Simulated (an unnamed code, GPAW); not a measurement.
**In2S (model structure): what the settings do to the optical spectrum**

Settings are changed, step by step, from a base run on In2S (model structure). The structure is a model built here, which may or may not match a known phase. It was built so: All Tl replaced by In in the P-3m1 structure of Tl2S. The cell is first relaxed with the unnamed code.

Method: DFT, revPBE, plane-wave PAW (GPAW data sets), scalar-relativistic, RPA, optical limit, in GPAW 26.7.0.

## 1. The structure

It takes space group P-3m1 (No. 164, trigonal). Conventional cell: a = 3.995 Å, b = 3.995 Å, c = 5.980 Å, α = 90.00°, β = 90.00°, γ = 120.00°. In has 3 S at 2.83 Å nearest. Nearest to S lie 6 In at 2.83 Å. All Tl replaced by In in the P-3m1 structure of Tl2S. Farther neighbours and most contacts between anions are not listed.

## 2. Relaxation

Spectra hang on bond lengths, so the cell is first brought to its minimum.

This step: DFT, revPBE, plane-wave PAW, default files, scalar-relativistic, relaxation (unnamed code).

Input file input.yaml:

```yaml
crystal:
  lattice:
    - [3.99463291, 0.0, 0.0]
    - [-1.99731646, 3.45945358, 0.0]
    - [0.0, 0.0, 5.98044219]
  atoms:
    - { symbol: In, position: [0.66666667, 0.33333333, 0.2742] }
    - { symbol: In, position: [0.33333333, 0.66666667, 0.7258] }
    - { symbol: S, position: [0.0, 0.0, 0.0] }
kpoints:
  mp_grid: { grid: [7, 7, 4] }
scf:
  occupations: { method: fermi_dirac, width: 0.05 }
hamiltonian:
  xc: revpbe
output:
  forces: true
  stress: true
relax:
  f_tol: 0.02
  max_steps: 50
  cell: {}
```

On the command line:

```
$ dft run input.yaml --threads 1 --pin off --max-ram 4096MiB --backend cpu --events-out ev --progress --plain --runs-dir out
```

Numbers of over 12 decimals in the logs are rounded to 6 here.

The program printed:

```text
Engine: dft, aarch64-unknown-linux-gnu
Pseudopotentials: kind: paw
Pseudopotential: In, paw, valence charge 13, recommended cutoff 420 eV (normal), In.paw
Pseudopotential: S, paw, valence charge 6, recommended cutoff 420 eV (normal), S.paw
Functional definition: revPBE
  parameter kappa = 1.245
  parameter beta = 0.066725
  exchange = pbe_x(kappa = kappa, mu = beta*pi^2/3)
[...]
cell:  # Å, volume = 85.7631 Å³
    - [4.140434, 2.992115405008841e-9, -3.107080785098985e-19]
    - [-2.070217, 3.585721, 3.1070807825063476e-19]
    - [-4.651670738780739e-19, 2.6856433442525695e-19, 5.776675]
  atoms:
    - { symbol: In, position: [0.666667, 0.333333, 0.286403] }
    - { symbol: In, position: [0.333333, 0.666667, 0.713597] }
    - { symbol: S, position: [0, 0, -1.5470191408276062e-18] }
[key lines of the parts left out:]
SCF converged after 7 iterations
Free energy (F): -12113.147142 eV
Fermi energy:    7.509273 eV
P = ⅓ Tr σ = -0.0133 GPa (-0.133 kbar)
```

The job ended after 13 s (1 thread of Arm Neoverse V2, shared host; peak memory 0.36 GiB).

Relaxation path:

```csv
step,energy less that of the first step (eV),largest force component (eV/Å),pressure (GPa),volume (Å³)
1,0.0000,0.4408,2.32,82.65
2,-0.0381,0.2279,-0.33,85.12
3,-0.0545,0.0262,0.02,85.87
4,-0.0572,0.0209,-0.15,86.37
5,-0.0581,0.0059,-0.06,86.03
6,-0.0583,0.0000,0.00,85.76
7*,-0.0589,0.0002,-0.01,85.76
```

Relaxation steps marked * repeat the geometry before them on a plane-wave basis chosen anew for their cell, so energy and pressure can jump there.

The run keeps the 12 symmetry operations that it works with, so distortions that break them were not tested.

```csv
"conventional cell, symmetrised",before,after,change
a (Å),3.995,4.140,+3.6 %
b (Å),3.995,4.140,+3.6 %
c (Å),5.980,5.777,-3.4 %
volume (Å³/atom),27.55,28.59,+3.8 %
```

The atoms that moved most (Å, as changes of fractional coordinates times the final cell):

```csv
atom,dx,dy,dz,length
In2,0.000,0.000,-0.070,0.070
In1,0.000,0.000,0.070,0.070
```

Final coordinates:

```cif
data_structure
_symmetry_space_group_name_H-M 'P 1'
_symmetry_Int_Tables_number 1
_cell_length_a 4.1404
_cell_length_b 4.1404
_cell_length_c 5.7767
_cell_angle_alpha 90.000
_cell_angle_beta 90.000
_cell_angle_gamma 120.000
_cell_volume 85.76
loop_
_atom_site_label
_atom_site_type_symbol
_atom_site_fract_x
_atom_site_fract_y
_atom_site_fract_z
_atom_site_occupancy
In1 In 0.66667 0.33333 0.28640 1
In2 In 0.33333 0.66667 0.71360 1
S3 S 0.00000 0.00000 0.00000 1
```

The relaxation ends with a largest force component of 2.2e-4 eV/Å and a pressure of -0.01 GPa.

## 3. Ground state

First the ground state: is it a metal or has it a gap?

This step: DFT, revPBE, plane-wave PAW (GPAW data sets), scalar-relativistic, ground state (GPAW 26.7.0).

Input file gs.py:

```python
from ase import Atoms
from ase.dft.bandgap import bandgap
from gpaw import GPAW, PW, FermiDirac

atoms = Atoms(['In', 'In', 'S'],
              cell=[[4.14043377, 0.00000000, 0.00000000],
                    [-2.07021689, 3.58572082, 0.00000000],
                    [0.00000000, 0.00000000, 5.77667499]],
              scaled_positions=[[0.66666667, 0.33333333, 0.28640303],
                                [0.33333333, 0.66666667, 0.71359697],
                                [0.00000000, 0.00000000, 1.00000000]],
              pbc=[True, True, True])
atoms.calc = GPAW(mode=PW(500), xc='revPBE', kpts={'size': (6, 6, 4), 'gamma': True},
                  occupations=FermiDirac(0.05), maxiter=150, txt='gs.txt')
print('energy (eV)', atoms.get_potential_energy())
print('Fermi level (eV)', atoms.calc.get_fermi_level())
print('valence electrons', atoms.calc.get_number_of_electrons())
print('gap (eV)', bandgap(atoms.calc, output=None)[0])
print('direct gap (eV)', bandgap(atoms.calc, direct=True, output=None)[0])
atoms.calc.write('gs.gpw')
```

On the command line:

```
$ OMP_NUM_THREADS=1 python gs.py
```

The program printed:

```text
__  _  _
 | _ |_)|_||  |
 |__||  | ||/\| - 26.7.0

Versions:
  Python: 3.12.14
  ASE:    3.29.0
  Numpy:  2.5.5
  Scipy:  1.18.1
  Libxc:  7.0.0

Input parameters:
  mode=PW(ecut=500.0),
  kpts=MonkhorstPack(size=(6, 6, 4), gamma=True),
  maxiter=150,
  occupations=Occupations(name='fermi-dirac', width=0.05, fixmagmom=False),
  xc=XC(name='revPBE')

Diagonalizing LCAO Hamiltonian
Converting LCAO to pw mode

       S
[...]
| band index |      eig [eV] | occ [0-2] |
|          0 |        -9.329 |     2.000 |
|        ... |               |           |
|          7 |        -9.210 |     2.000 |
|          8 |        -9.166 |     2.000 |
[...]
|         20 |        11.671 |     0.000 |
|         21 |        11.885 |     0.000 |

No gap
No difference between direct/indirect transitions

--- standard output ---
energy (eV) -9.618716
Fermi level (eV) 5.427102
valence electrons 32.0
gap (eV) 0.0
direct gap (eV) 0.0
[key lines of the parts left out:]
Converged in 9 steps
Free energy:      -9.624368
dipole moment: (-6.656013, -11.528553, 18.572752)  # |e|*Ang
```

Read-outs, printed or worked out from the files:

| Quantity | Value |
| --- | --- |
| energy | -9.619 eV |
| Fermi energy | 5.427 eV |
| electrons | 32 |

There are states at the Fermi level within the smearing, so the occupations stay smeared and the carriers get a Drude term.

## 4. Bands for the response

At the fixed density, many empty bands are solved on the mesh of the response, since the spectrum sums over them.

This step: DFT, revPBE, plane-wave PAW (GPAW data sets), scalar-relativistic, bands at fixed density (GPAW 26.7.0).

Input file nscf.py:

```python
from ase.dft.bandgap import bandgap
from gpaw import GPAW, FermiDirac

calc = GPAW('gs.gpw').fixed_density(kpts={'size': (12, 12, 12), 'gamma': True}, nbands=35, convergence={'bands': 29},
                                    occupations=FermiDirac(0.05), txt='nscf.txt')
print('gap (eV)', bandgap(calc, output=None)[0])
print('direct gap (eV)', bandgap(calc, direct=True, output=None)[0])
calc.write('full.gpw', mode='all')
```

On the command line:

```
$ OMP_NUM_THREADS=1 python nscf.py
```

The program printed:

```text
Diagonalizing LCAO Hamiltonian
Converting LCAO to pw mode
convergence criteria:
- Maximum integral of absolute [eigenst]ate change: 4e-08 eV^2 / valence electron
maximum number of iterations: 150

SCF iterations
|iter     |      energy | eigst |  dens |
|iter:   1||             | +2.45 |       |
|iter:   2||             | +0.86 |       |
|iter:   3||             | -0.15 |       |
[...]
|iter:   8||             | -5.85 |       |
|iter:   9||             | -6.96 |       |
|iter:  10||             | -7.71c|       |
SCF steps: 10
  __  _  _
 | _ |_)|_||  |
 |__||  | ||/\| - 26.7.0

Versions:
  Python: 3.12.14
  ASE:    3.29.0
  Numpy:  2.5.5
  Scipy:  1.18.1
  Libxc:  7.0.0

Input parameters:
  mode=PW(ecut=500.0),
  convergence={'bands': 29},
  gpts=array([24, 24, 30]),
  kpts=MonkhorstPack(size=(12, 12, 12), gamma=True),
  maxiter=150,
  nbands=35,
  occupations=Occupations(name='fermi-dirac', width=0.05, fixmagmom=False),
  parallel={},
  xc=XC(name='revPBE')

--- standard output ---
gap (eV) 0.0
direct gap (eV) 0.0
```

## 5. Dielectric function, RPA

Local fields let the induced charge screen the field inside the cell, which as a rule lowers ε, most along directions where the density is uneven.

This step: DFT, revPBE, plane-wave PAW (GPAW data sets), scalar-relativistic, RPA, optical limit (GPAW 26.7.0).

Input file df.py:

```python
from gpaw.response.df import DielectricFunction

df = DielectricFunction('full.gpw', frequencies={'type': 'nonlinear', 'domega0': 0.03, 'omega2': 8},
                        ecut=80,
                        eta=0.1,
                        nbands=29,
                        rate=0.2,
                        txt='df.txt')
for direction in ['x', 'z']:
    df.get_dielectric_function(xc='RPA', direction=direction, filename=f'df_{direction}.csv')
```

On the command line:

```
$ OMP_NUM_THREADS=1 python df.py
```

The program printed:

```text
Using integrator: PointIntegrator
NonLinearFrequencyDescriptor(from 0.000 to 28.733 eV, 386 points)
Nonperiodic BCs:  [False False False]
Using integrator: PointIntegrator
NonLinearFrequencyDescriptor(from 0.000 to 28.733 eV, 386 points)
Nonperiodic BCs:  [False False False]
Using integrator: PointIntegrator

Calculating chi0 body with:
    Ground state adapter containing:
    Number of spins: 1
    Number of kpoints: 1728
    Number of irreducible kpoints: 868
    Number of completely occupied states: 15
    Number of partially occupied states: 19

[...]
Integral kind: spectral function wings

Calculating drude chi0 with:
    Number of frequency points:386
    Plasma frequency decay rate: 0.2 eV

    Ground state adapter containing:
    Number of spins: 1
    Number of kpoints: 1728
    Number of irreducible kpoints: 868
    Number of completely occupied states: 15
    Number of partially occupied states: 19

Symmetries of q_c:
    Direct symmetries (Uq -> q): 2
    Indirect symmetries (TUq -> q): 0
In total 2 allowed symmetries.

868 groups of equivalent kpoints. 49.768519% reduction.

Integral kind: intraband
Plasma frequency:
[[3.45+0.j 0.01+0.j 0.  +0.j]
 [0.01+0.j 3.45-0.j 0.  +0.j]
 [0.  +0.j 0.  +0.j 4.82+0.j]]
```

Sum at mesh points, not converged in k. Table of Im ε by photon energy; read off at these points:

```csv
photon energy (eV),E ∥ x,E ∥ z
0.750,18.8,38.5
1.000,8.77,19.0
1.250,9.90,20.7
1.500,12.6,23.0
1.750,13.5,14.5
1.804,14.1,14.0
2.000,12.1,13.8
2.250,15.0,17.2
2.500,19.9,21.0
2.624,18.5,21.8
2.750,16.8,19.7
3.000,14.4,15.5
3.250,11.9,10.7
3.500,10.2,9.08
3.750,9.35,6.35
4.000,9.11,5.59
4.250,8.17,5.01
4.500,5.74,3.98
4.750,4.76,3.05
5.000,3.93,3.17
5.250,3.99,3.29
5.500,3.70,3.06
5.750,3.48,3.01
6.000,3.41,2.91
6.250,3.18,2.91
6.500,2.97,3.27
6.750,2.72,3.11
7.000,2.52,2.40
7.250,2.10,2.20
7.500,2.05,2.04
7.750,1.96,1.71
8.000,1.74,1.45
8.250,1.73,1.45
8.500,1.61,1.30
8.750,1.37,0.943
9.000,1.19,0.768
9.250,1.02,0.602
9.500,1.02,0.593
9.750,0.984,0.639
10.000,0.809,0.617
10.250,0.816,0.549
10.500,0.739,0.536
```

The Im ε (E ∥ x) has a distinct peak at 2.51 eV. 

## 6. Carrier damping, 0.4 eV

The carriers' scattering rate is a typed number in the Drude term.

df.py, as its differences from that of step 5:

```diff
@@ -6,5 +6,5 @@
                         nbands=29,
-                        rate=0.2,
+                        rate=0.4,
                         txt='df.txt')
-for direction in ['x', 'z']:
+for direction in ['x']:
     df.get_dielectric_function(xc='RPA', direction=direction, filename=f'df_{direction}.csv')
```

On the command line:

```
$ OMP_NUM_THREADS=1 python df.py
```

The program printed:

```text
Using integrator: PointIntegrator
NonLinearFrequencyDescriptor(from 0.000 to 28.733 eV, 386 points)
Nonperiodic BCs:  [False False False]
Using integrator: PointIntegrator
NonLinearFrequencyDescriptor(from 0.000 to 28.733 eV, 386 points)
Nonperiodic BCs:  [False False False]
Using integrator: PointIntegrator

Calculating chi0 body with:
    Ground state adapter containing:
    Number of spins: 1
    Number of kpoints: 1728
    Number of irreducible kpoints: 868
    Number of completely occupied states: 15
    Number of partially occupied states: 19

[...]
Integral kind: spectral function wings

Calculating drude chi0 with:
    Number of frequency points:386
    Plasma frequency decay rate: 0.4 eV

    Ground state adapter containing:
    Number of spins: 1
    Number of kpoints: 1728
    Number of irreducible kpoints: 868
    Number of completely occupied states: 15
    Number of partially occupied states: 19

Symmetries of q_c:
    Direct symmetries (Uq -> q): 2
    Indirect symmetries (TUq -> q): 0
In total 2 allowed symmetries.

868 groups of equivalent kpoints. 49.768519% reduction.

Integral kind: intraband
Plasma frequency:
[[3.45+0.j 0.01+0.j 0.  +0.j]
 [0.01+0.j 3.45-0.j 0.  +0.j]
 [0.  +0.j 0.  +0.j 4.82+0.j]]
```

The runs together. The Im ε by photon energy; read off at these points:

```csv
photon energy (eV),base run,"carrier damping, 0.4 eV"
0.750,18.8,-
1.000,8.77,-
1.250,9.90,11.6
1.500,12.6,13.7
1.750,13.5,14.2
1.804,14.1,14.8
2.000,12.1,12.6
2.250,15.0,15.4
2.500,19.9,20.2
2.750,16.8,17.1
3.000,14.4,14.6
3.250,11.9,12.0
3.500,10.2,10.3
3.750,9.35,9.44
4.000,9.11,9.18
4.250,8.17,8.23
4.500,5.74,5.79
4.750,4.76,4.80
5.000,3.93,3.97
5.250,3.99,4.03
5.500,3.70,3.72
5.750,3.48,3.51
6.000,3.41,3.43
6.250,3.18,3.20
6.500,2.97,2.99
6.750,2.72,2.73
7.000,2.52,2.53
7.250,2.10,2.11
7.500,2.05,2.06
7.750,1.96,1.97
8.000,1.74,1.75
8.250,1.73,1.74
8.500,1.61,1.62
8.750,1.37,1.37
9.000,1.19,1.19
9.250,1.02,1.03
9.500,1.02,1.03
9.750,0.984,0.989
10.000,0.809,0.814
10.250,0.816,0.821
10.500,0.739,0.743
```

The Im ε (base run) has a distinct peak at 2.51 eV. 

## 7. Broadening, 0.02 eV

Only the lines' width or shape changes, not the transitions.

df.py, as its differences from that of step 6:

```diff
@@ -4,5 +4,5 @@
                         ecut=80,
-                        eta=0.1,
+                        eta=0.02,
                         nbands=29,
-                        rate=0.4,
+                        rate=0.2,
                         txt='df.txt')
```

On the command line:

```
$ OMP_NUM_THREADS=1 python df.py
```

The program printed:

```text
Using integrator: PointIntegrator
NonLinearFrequencyDescriptor(from 0.000 to 28.733 eV, 386 points)
Nonperiodic BCs:  [False False False]
Using integrator: PointIntegrator
NonLinearFrequencyDescriptor(from 0.000 to 28.733 eV, 386 points)
Nonperiodic BCs:  [False False False]
Using integrator: PointIntegrator

Calculating chi0 body with:
    Ground state adapter containing:
    Number of spins: 1
    Number of kpoints: 1728
    Number of irreducible kpoints: 868
    Number of completely occupied states: 15
    Number of partially occupied states: 19

[...]
Integral kind: spectral function wings

Calculating drude chi0 with:
    Number of frequency points:386
    Plasma frequency decay rate: 0.2 eV

    Ground state adapter containing:
    Number of spins: 1
    Number of kpoints: 1728
    Number of irreducible kpoints: 868
    Number of completely occupied states: 15
    Number of partially occupied states: 19

Symmetries of q_c:
    Direct symmetries (Uq -> q): 2
    Indirect symmetries (TUq -> q): 0
In total 2 allowed symmetries.

868 groups of equivalent kpoints. 49.768519% reduction.

Integral kind: intraband
Plasma frequency:
[[3.45+0.j 0.01+0.j 0.  +0.j]
 [0.01+0.j 3.45-0.j 0.  +0.j]
 [0.  +0.j 0.  +0.j 4.82+0.j]]
```

The Im ε has structure finer than the step of the table below, so its rows give means over 0.25 eV, whole bins alone (the curve runs from 0.619 to 10.6 eV). Peaks (eV: height): base run 2.508: 20.0; broadening, 0.02 eV 0.683: 33.3, 1.144: 17.1, 1.486: 18.8, 1.804: 18.1, 2.206: 19.7, 2.508: 26.9.

The runs together. Table of Im ε by photon energy; means over each step:

```csv
photon energy (eV),base run,"broadening, 0.02 eV"
0.75,18.2,21.4
1.00,9.55,7.41
1.25,9.99,10.2
1.50,11.9,13.1
1.75,13.2,14.3
2.00,12.7,11.6
2.25,15.2,15.6
2.50,19.1,22.1
2.75,16.9,17.6
3.00,14.3,15.0
3.25,11.9,12.0
3.50,10.2,10.2
3.75,9.33,9.32
4.00,9.11,9.49
4.25,8.03,8.61
4.50,5.82,5.37
4.75,4.67,4.51
5.00,3.91,3.60
5.25,3.94,3.95
5.50,3.70,3.65
5.75,3.49,3.46
6.00,3.42,3.43
6.25,3.21,3.20
6.50,2.94,2.96
6.75,2.72,2.70
7.00,2.49,2.53
7.25,2.11,1.98
7.50,2.05,2.01
7.75,1.95,1.97
8.00,1.75,1.69
8.25,1.75,1.77
8.50,1.63,1.66
8.75,1.36,1.33
9.00,1.18,1.14
9.25,1.03,0.959
9.50,1.02,1.01
9.75,0.977,0.980
10.00,0.830,0.754
10.25,0.806,0.796
```

## 8. Local-field cutoff, 20 eV

The size of the dielectric matrix is changed.

Input file df.py:

```python
from gpaw.response.df import DielectricFunction

df = DielectricFunction('full.gpw', frequencies={'type': 'nonlinear', 'domega0': 0.03, 'omega2': 8},
                        ecut=20,
                        eta=0.1,
                        nbands=29,
                        rate=0.2,
                        txt='df.txt')
for direction in ['z']:
    df.get_dielectric_function(xc='RPA', direction=direction, filename=f'df_{direction}.csv')
```

On the command line:

```
$ OMP_NUM_THREADS=1 python df.py
```

The program printed:

```text
Using integrator: PointIntegrator
NonLinearFrequencyDescriptor(from 0.000 to 28.733 eV, 386 points)
Nonperiodic BCs:  [False False False]
Using integrator: PointIntegrator
NonLinearFrequencyDescriptor(from 0.000 to 28.733 eV, 386 points)
Nonperiodic BCs:  [False False False]
Using integrator: PointIntegrator

Calculating chi0 body with:
    Ground state adapter containing:
    Number of spins: 1
    Number of kpoints: 1728
    Number of irreducible kpoints: 868
    Number of completely occupied states: 15
    Number of partially occupied states: 19

[...]
Integral kind: spectral function wings

Calculating drude chi0 with:
    Number of frequency points:386
    Plasma frequency decay rate: 0.2 eV

    Ground state adapter containing:
    Number of spins: 1
    Number of kpoints: 1728
    Number of irreducible kpoints: 868
    Number of completely occupied states: 15
    Number of partially occupied states: 19

Symmetries of q_c:
    Direct symmetries (Uq -> q): 2
    Indirect symmetries (TUq -> q): 0
In total 2 allowed symmetries.

868 groups of equivalent kpoints. 49.768519% reduction.

Integral kind: intraband
Plasma frequency:
[[3.45+0.j 0.01+0.j 0.  +0.j]
 [0.01+0.j 3.45-0.j 0.  +0.j]
 [0.  +0.j 0.  +0.j 4.82+0.j]]
```

The local-field cutoff is low, so local fields may not be converged.

[end of part 1 of 2]

[Machine, clock and banner lines and Python warnings are left out of the logs.]

[Logs are printed without paths, hosts, clocks, repeated set-up lines and the standing remarks that a program may print on its own settings, such as how far it seeks lower states.]

[Hosts, paths, dates, database ids (printed as entryN), source tags and the programs' standing remarks are cut or masked in the printed files.]
